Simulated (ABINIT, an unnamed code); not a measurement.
## Hf (Hafnium): vibrational entropy S against temperature, fitted and tested on a withheld row

System: Hf (Hafnium), 2 Hf in the cell, space group P6_3/mmc. Cell as run: a = 3.205, b = 3.205, c = 5.074 Å, angles 90.0, 90.0, 120.0°, 2 atoms.

Method: DFT PBE, scalar-relativistic, plane waves, PseudoDojo norm-conserving pseudopotentials (ABINIT 10.8.3). Settings shared by all rows: cutoff 25 Ha, 12×12×6 k-mesh, nonlocal form Legendre, Gaussian occupations, smearing width 0.01 Ha, 3×3×2 q-mesh, DOS mesh 16×16×9. The base run prints -0.57 GPa, mostly the error of a finite basis; the relaxation, with a smoothed and higher cutoff, had brought the cell to rest. These are harmonic frequencies at zero temperature: anharmonic shifts and linewidths and thermal expansion are left out. Spin-orbit coupling is left out, which can matter for the heavy elements here. Electron-phonon sums were run after this but are left out, since no second program bore their λ out within 30 %; a λ that a log prints is not taken as a result. The cutoff lies under the value recommended for these files.

Harmonic thermodynamic functions per atom, summed over the density of states scaled to three modes an atom; melting is ignored.

Results; the value marked ? is withheld:

```csv
temperature (K),vibrational entropy S (J/mol-atom/K)
0,0.00
50,7.05
100,19.19
200,34.88
300,44.68
400,?
500,57.25
600,61.77
700,65.60
800,68.92
900,71.85
1000,74.47
```

What vibrational entropy S should the row at temperature = 400 K hold? Fit a suitable law to the other rows.

**Law.** At high temperature the harmonic entropy is S = 3R [ln(T/θ₀) + 1] + b/T², with kθ₀ the geometric mean of ħω, so S − 3R ln T is a straight line in 1/T² (3R = 24.943 J/(mol K), T in K). Only rows from 300 K up are used. In symbols, S − 3R ln T = c0 + c1 (10⁴/T²), with vibrational entropy S in J/mol-atom/K.

**Fit.** Least squares on 7 rows: the means are 0.0338953 for 10⁴/T² and -97.7753 for S − 3R ln T; the sums about the means are Sxx = 0.00758787 and Sxy = 0.0179679. So c1 = Sxy/Sxx = 2.368 and c0 = -97.7753 − c1 × 0.0338953 = -97.8556.

```csv
temperature (K),10⁴/T²,S − 3R ln T,computed,fit,computed − fit
300,0.11111,-97.5917,44.68,44.679,0.001
500,0.04,-97.7635,57.25,57.253,-0.003
600,0.027778,-97.7912,61.77,61.771,-0.001
700,0.020408,-97.8062,65.60,65.599,0.001
800,0.015625,-97.8169,68.92,68.918,0.002
900,0.012346,-97.8249,71.85,71.848,0.002
1000,0.01,-97.8329,74.47,74.471,-0.001
```

The intercept is 3R (1 − ln θ₀), so θ₀ = exp(1 − c0/3R) = 137 K, or 95.5 cm⁻¹.

**Prediction.** At temperature = 400 K, 10⁴/T² = 0.0625, the fit gives S − 3R ln T = -97.7076, so the law predicts 51.740 J/mol-atom/K. The computed value is 51.74 J/mol-atom/K, within one unit of its last digit of the prediction. The row lies between fitted rows, so this is an interpolation.

Wall times in the study that this comes from, which may hold more runs than are used here (ABINIT, PBE, Hf, 2 atoms, k-mesh 12×12×6, cutoff 25 Ha), on shared hosts:

| run | q-mesh | hardware | wall time |
| --- | --- | --- | --- |
| single point | – | 4 MPI ranks of Intel Xeon 6975P-C (Granite Rapids) | 19 s |
| phonons by linear response | 3×3×2 | 4 MPI ranks of Intel Xeon 6975P-C (Granite Rapids) | 35 min |
| phonon density of states | 3×3×2 | 1 thread of Intel Xeon 6975P-C (Granite Rapids) | 0.73 s |

Each time is that of one step. Some steps read the files of earlier runs, which need not all be listed here.

[Host names and launcher messages were left out of these logs when they were recorded.]

[Logs are printed without paths, hosts, clocks, repeated set-up lines and the standing remarks that a program may print on its own settings, such as how far it seeks lower states.]

[Hosts, paths, dates, database ids (printed as entryN), source tags and the programs' standing remarks are cut or masked in the printed files.]
